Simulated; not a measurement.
# MoS2 (model structure) sheet: optical absorption

Wanted: the polarisability per area and the absorbance of a MoS2 (model structure) sheet. The cell was made here by substitution or stacking, whether or not such a phase is known.

Method: DFT, PBE, plane-wave PAW, default files, scalar-relativistic, independent-particle optical response without local fields.

This is a report of a sequence of runs, with most program output left out.

## Step 1: Starting point

The cell holds 3 atoms: 1 Mo and 2 S. Cell: a = 3.122 Å, b = 3.122 Å, c = 29.917 Å, α = 90.0°, β = 90.0°, γ = 120.0°. All W replaced by Mo in a single layer of WS2. Vacuum lies along c. The height across the vacuum is the one that the program set for its solve, not the one typed.

## Step 2: Relaxation

Spectra hang on bond lengths, so the cell is first brought to its minimum.

This step: DFT, PBE, plane-wave PAW, default files, scalar-relativistic, relaxation.

Input file input.yaml:

```yaml
crystal:
  lattice:
    - [3.12189991, 0.0, 0.0]
    - [-1.56094996, 2.70364463, 0.0]
    - [0.0, 0.0, 19.11892362]
  atoms:
    - { symbol: Mo, position: [0.66666667, 0.33333333, 0.5] }
    - { symbol: S, position: [0.0, 0.0, 0.5799877] }
    - { symbol: S, position: [0.0, 0.0, 0.4200123] }
  periodic: [true, true, false]
kpoints:
  mp_grid: { grid: [10, 10, 1] }
scf:
  occupations: { method: fermi_dirac, width: 0.05 }
hamiltonian:
  xc: pbe
  pseudopotentials: { kind: paw }
output:
  forces: true
  stress: true
relax:
  f_tol: 0.02
  max_steps: 50
  cell: {}
```

Started as:

```bash
$ dft run input.yaml --threads 4 --pin off --max-ram 8192MiB --backend cpu --events-out ev --progress --plain --runs-dir out
```

It took 6.2 s on 4 threads of AMD EPYC 7R43, shared host; peak memory 0.56 GiB; 22 s of CPU time.

With the open boundary the program solves in a cell lengthened to 29.9 Å along the normal; volumes below are of that cell.

The steps of the relaxation:

| step | energy less that of the first step (eV) | largest force component (eV/Å) | volume (Å³) |
| --- | --- | --- | --- |
| 1 | 0.0000 | 1.1116 | 252.52 |
| 2 | -0.0946 | 0.1170 | 261.86 |
| 3 | -0.0952 | 0.0474 | 263.78 |
| 4 | -0.0956 | 0.0020 | 262.80 |
| 5* | -0.0959 | 0.0021 | 262.80 |

Relaxation steps marked * repeat the geometry before them on a plane-wave basis chosen anew for their cell, so energy and pressure can jump there.

Forces are held to the 12 operations that the run works with; a distortion that breaks them can't arise in this run.

| cell as run | before | after | change |
| --- | --- | --- | --- |
| a (Å) | 3.122 | 3.185 | +2.0 % |
| b (Å) | 3.122 | 3.185 | +2.0 % |

The atoms that moved most (Å, along periodic axes as changes of fractional coordinates times the final cell, across vacuum about the mean position):

| atom | dx | dy | dz | length |
| --- | --- | --- | --- | --- |
| S3 | 0.000 | 0.000 | -0.033 | 0.033 |
| S2 | 0.000 | 0.000 | 0.033 | 0.033 |

The relaxed structure:

```xyz
3
Lattice="3.1848 0.0000 0.0000 -1.5924 2.7581 0.0000 0.0000 0.0000 29.9171" Properties=species:S:1:pos:R:3
Mo    1.5924    0.9194    9.5595
S     0.0000    0.0000   11.1222
S     0.0000    0.0000    7.9967
```

The relaxation ends with a largest force component of 0.0021 eV/Å.

## Step 3: Ground state and bands

The self-consistent density comes first; it also tells whether there is a gap, which decides the occupations and the need for a Drude term.

This step: DFT, PBE, plane-wave PAW, default files, scalar-relativistic, ground state.

The cell differs from the one that the last finished run ended in (c 29.917 → 18.130 Å).

Input file input.yaml:

```yaml
crystal:
  lattice:
    - [3.1848245379, 2.9e-09, 0.0]
    - [-1.5924122715, 2.758138955, 0.0]
    - [0.0, 0.0, 18.13]
  atoms:
    - { symbol: Mo, position: [0.6666666667, 0.3333333333, 0.5] }
    - { symbol: S, position: [0.0, 0.0, 0.5861963041] }
    - { symbol: S, position: [0.0, 0.0, 0.4138036959] }
kpoints:
  mp_grid: { grid: [10, 10, 1] }
  band_path:
    path:
      - [0.0, 0.0, 0.0]
      - [0.5, 0.0, 0.0]
      - [0.33333333, 0.33333333, 0.0]
      - [0.0, 0.0, 0.0]
    npoints: 20
scf:
  occupations: { method: fermi_dirac, width: 0.05 }
  n_extra_bands: 7
hamiltonian:
  xc: pbe
  pseudopotentials: { kind: paw }
output:
  forces: true
  stress: true
  populations: true
  write_bands: true
  write_density: true
  write_potential: true
  elf: true
  volumetric_format: npy
```

Wall time 2.7 s (4 threads); peak memory 0.51 GiB.

Read-outs, printed or worked out from the files:

- free energy: -6762.8161 eV
- Fermi energy: 0.3776 eV
- gap by band count: 1.793 eV
- electrons: 26
- symmetry operations: 12
- gap on the path: 1.655 eV
- least direct gap on the path: 1.675 eV

There is a gap, 1.66 eV on the path, so no carriers' term is needed.

Electronic bands along the path, in eV, zero at the Fermi level; v1 is the highest filled band, c1 the lowest empty one:

| point | v4 | v3 | v2 | v1 | c1 | c2 | c3 | c4 |
| --- | --- | --- | --- | --- | --- | --- | --- | --- |
| Γ | -2.64 | -2.38 | -2.38 | -0.88 | 1.88 | 1.88 | 2.13 | 2.13 |
| halfway | -3.35 | -2.66 | -2.19 | -1.59 | 1.29 | 1.48 | 2.02 | 2.89 |
| M | -4.03 | -2.74 | -1.85 | -1.50 | 1.36 | 1.87 | 2.98 | 3.42 |
| halfway | -4.00 | -3.22 | -2.75 | -1.20 | 1.24 | 2.15 | 2.62 | 3.50 |
| K | -4.42 | -3.74 | -3.02 | -0.89 | 0.78 | 2.19 | 2.65 | 3.97 |
| halfway | -4.04 | -2.84 | -1.91 | -1.66 | 1.06 | 1.59 | 1.79 | 3.28 |
| Γ | -2.64 | -2.38 | -2.38 | -0.88 | 1.88 | 1.88 | 2.13 | 2.13 |

Electrostatic potential energy in the ca plane at fractional y = 0.000, with atoms of S within 0.2 Å of it. With pseudopotentials it is smooth inside the atoms' cores, unlike the true potential.

Ten even steps from '0' (-35 eV) to '9' (5 eV), each cell a mean:
```
99999999999999995000588720028999999999999999
99999999999999998424787762269999999999999999
99999999999999999888766788889999999999999999
99999999999999999998744689999999999999999999
99999999999999999988754688999999999999999999
99999999999999998756777776689999999999999999
99999999999999996101688730038999999999999999
99999999999999994010488711117999999999999999
```
Atoms in or near the plane, at fractional coordinates: S at (0.59, 0.00), S at (0.41, 0.00).

Valence density in the ca plane at fractional y = 0.000, with atoms of S within 0.2 Å of it. It is the smooth field of the valence electrons, not physical close to the nuclei.

Ten even steps from '0' (0.0 e/Å³) to '9' (1.1 e/Å³), each cell a mean:
```
00000000000000016969632487793000000000000000
00000000000000013787432368852000000000000000
00000000000000001233344333310000000000000000
00000000000000000011257421100000000000000000
00000000000000000122345322110000000000000000
00000000000000002465433346531000000000000000
00000000000000015999522489972000000000000000
00000000000000027827732484594100000000000000
```
Atoms in or near the plane, at fractional coordinates: S at (0.59, 0.00), S at (0.41, 0.00).

## Step 4: Spectrum

The spectrum is a sum over vertical transitions between filled and empty bands at the fixed density, so many empty bands are needed.

This step: DFT, PBE, plane-wave PAW, default files, scalar-relativistic, independent-particle optical response without local fields.

input.yaml, the sections that differ from step 3:

```yaml
kpoints:
  mp_grid: { grid: [10, 10, 1] }
scf:
  occupations: { method: fixed }
output:
  optics:
    e_range: [0, 15]
    de: 0.05
    sigma: 0.1
    nscf_kmesh: { grid: [18, 18, 1] }
    bands: { spectra_wanted_up_to: 15 }
# crystal, hamiltonian: as in step 3
```

Elapsed: 18 s, on 4 threads; peak memory 0.99 GiB; 71 s of CPU time.

Read-outs, printed or worked out from the files:

```
static polarisability along x                         : 7.335 Å
onset (0.5 % absorbance, or the direct gap if higher) : 1.675 eV
strongest absorbance peak                             : 2.850 eV
peak absorbance                                       : 29.41 %
least direct gap on the mesh                          : 1.675 eV
bands summed                                          : 48
spectra valid up to                                   : 19.41 eV
program's estimate of the k-sum error in Im epsilon   : 0.08 %
electrons in the f-sum                                : 19.73
```

The absorbance of the free sheet, E ∥ x or y has structure finer than the step of the table below, so its rows give means over 0.5 eV, whole bins alone (the curve runs from 0 to 15 eV). Peaks (eV: height): 2.85: 29.4, 4.35: 18.8, 6.25: 16.3, 7.70: 9.85, 10.75: 18.6, 12.15: 14.5.

The absorbance of the free sheet, E ∥ x or y by photon energy; means over each step:

| photon energy (eV) | absorbance of the free sheet, E ∥ x or y (%) |
| --- | --- |
| 1.0 | 0 |
| 1.5 | 0.741 |
| 2.0 | 4.58 |
| 2.5 | 13.1 |
| 3.0 | 19.8 |
| 3.5 | 14.9 |
| 4.0 | 15.0 |
| 4.5 | 16.7 |
| 5.0 | 15.5 |
| 5.5 | 12.6 |
| 6.0 | 14.8 |
| 6.5 | 11.2 |
| 7.0 | 8.79 |
| 7.5 | 9.04 |
| 8.0 | 4.73 |
| 8.5 | 4.38 |
| 9.0 | 8.16 |
| 9.5 | 9.25 |
| 10.0 | 11.7 |
| 10.5 | 17.1 |
| 11.0 | 16.1 |
| 11.5 | 12.4 |
| 12.0 | 12.9 |
| 12.5 | 10.9 |
| 13.0 | 10.2 |
| 13.5 | 9.71 |
| 14.0 | 8.97 |
| 14.5 | 7.80 |

The Im polarisability per area, E ∥ x or y has structure finer than the step of the table below, so its rows give means over 0.5 eV, whole bins alone (the curve runs from 0 to 15 eV). Peaks (eV: height): 2.85: 24.1, 3.55: 8.97.

Im polarisability per area, E ∥ x or y against photon energy; means over each step:

| photon energy (eV) | Im polarisability per area, E ∥ x or y (Å) |
| --- | --- |
| 1.0 | 0 |
| 1.5 | 0.712 |
| 2.0 | 3.80 |
| 2.5 | 9.98 |
| 3.0 | 14.3 |
| 3.5 | 7.89 |
| 4.0 | 7.00 |
| 4.5 | 7.12 |
| 5.0 | 5.81 |
| 5.5 | 4.14 |
| 6.0 | 4.57 |
| 6.5 | 3.11 |
| 7.0 | 2.19 |
| 7.5 | 2.09 |
| 8.0 | 0.984 |
| 8.5 | 0.847 |
| 9.0 | 1.55 |
| 9.5 | 1.69 |
| 10.0 | 2.10 |
| 10.5 | 3.12 |
| 11.0 | 2.77 |
| 11.5 | 1.95 |
| 12.0 | 1.95 |
| 12.5 | 1.56 |
| 13.0 | 1.38 |
| 13.5 | 1.26 |
| 14.0 | 1.12 |
| 14.5 | 0.923 |

Table of Re polarisability per area, E ∥ x or y by photon energy:

| photon energy (eV) | Re polarisability per area, E ∥ x or y (Å) |
| --- | --- |
| 0.0 | 7.34 |
| 0.5 | 7.53 |
| 1.0 | 8.22 |
| 1.5 | 10.5 |
| 2.0 | 10.5 |
| 2.5 | 18.6 |
| 3.0 | -6.59 |
| 3.5 | 2.22 |
| 4.0 | 0.723 |
| 4.5 | -1.63 |
| 5.0 | -0.776 |
| 5.5 | -1.07 |
| 6.0 | -1.54 |
| 6.5 | -2.95 |
| 7.0 | -2.11 |
| 7.5 | -1.50 |
| 8.0 | -1.21 |
| 8.5 | -0.282 |
| 9.0 | 0.137 |
| 9.5 | 0.0991 |
| 10.0 | 0.863 |
| 10.5 | -0.218 |
| 11.0 | -1.27 |
| 11.5 | -1.48 |
| 12.0 | -0.931 |
| 12.5 | -1.45 |
| 13.0 | -1.20 |
| 13.5 | -1.35 |
| 14.0 | -1.55 |
| 14.5 | -1.33 |
| 15.0 | -1.11 |

## Step 5: Static response with local fields

A static field by perturbation theory: the induced potential is included, and the Born charges come with it.

This step: DFT, PBE, plane-wave PAW, default files, scalar-relativistic, static field response by perturbation theory with local fields.

input.yaml, the sections that differ from step 4:

```yaml
crystal:
  lattice:
    - [3.1848245379, 2.9e-09, 0.0]
    - [-1.5924122715, 2.758138955, 0.0]
    - [0.0, 0.0, 18.13]
  atoms:
    - { symbol: Mo, position: [0.6666666667, 0.3333333333, 0.5] }
    - { symbol: S, position: [0.0, 0.0, 0.5861963041] }
    - { symbol: S, position: [0.0, 0.0, 0.4138036959] }
  periodic: [true, true, false]
dielectric: {}
# kpoints, scf, hamiltonian: as in step 4
# output: removed
```

Wall time 26 s (4 threads); peak memory 1.1 GiB; 98 s of CPU time.

Numbers from this step:

- static polarisability along x: 6.934 Å

Polarisability per area with local fields (Å):

```
6.93 0.00 0.00
0.00 6.93 0.00
0.00 0.00 0.41
```

Diagonal elements. Born, by row:

| atom | Z*xx (e) | Z*yy (e) | Z*zz (e) |
| --- | --- | --- | --- |
| Mo1 | -0.997 | -0.997 | -0.07 |
| S2 | 0.499 | 0.499 | 0.035 |
| S3 | 0.499 | 0.499 | 0.035 |

The principal values of the polarisability per area with local fields are 0.41, 6.93 and 6.93 Å.

## Step 6: Results

```yaml
gap_on_the_path: 1.66 eV
least_direct_gap_on_the_path: 1.67 eV
static_polarisability_along_x: 7.34 Å
onset_0p5_absorbance_or_the_direct_gap_if_higher: 1.67 eV
strongest_absorbance_peak: 2.85 eV
peak_absorbance: 29.4 %
static_polarisability_along_x_static_response_with_local_fields: 6.93 Å
```

At this level (PBE, independent particles) the MoS2 sheet has a static in-plane polarisability of 7.34 Å (6.93 Å with local fields) and absorbs 5.0 % of green light at normal incidence. The gap on the path, 1.66 eV, is indirect by a hair: the least direct gap lies 20 meV higher. Lines 0.1 eV wide carry a tail of absorption under the direct gap, past the threshold already at 1.58 eV. In the base run the highest peak of the absorbance is 29.4 % of normally incident light, at 2.85 eV (E ∥ x, up to 15 eV). With local fields and the functional's kernel the static response is 6.93 against 7.34 for independent particles (-5 %). In the base spectrum excitons and phonon-assisted transitions are missing, and so are local fields; PBE gaps are as a rule too small, which pulls the onset down and the polarisability up. In the base run ε includes the program's bounded estimate of what the bands above those summed add. In the base run the cell is 18.1 Å high, and the in-plane polarisability is (ε − 1) times that height over 4π; a run in another cell uses its own height.

[Logs are printed without paths, hosts, clocks, repeated set-up lines and the standing remarks that a program may print on its own settings, such as how far it seeks lower states.]

[Hosts, paths, dates, database ids (printed as entryN), source tags and the programs' standing remarks are cut or masked in the printed files.]
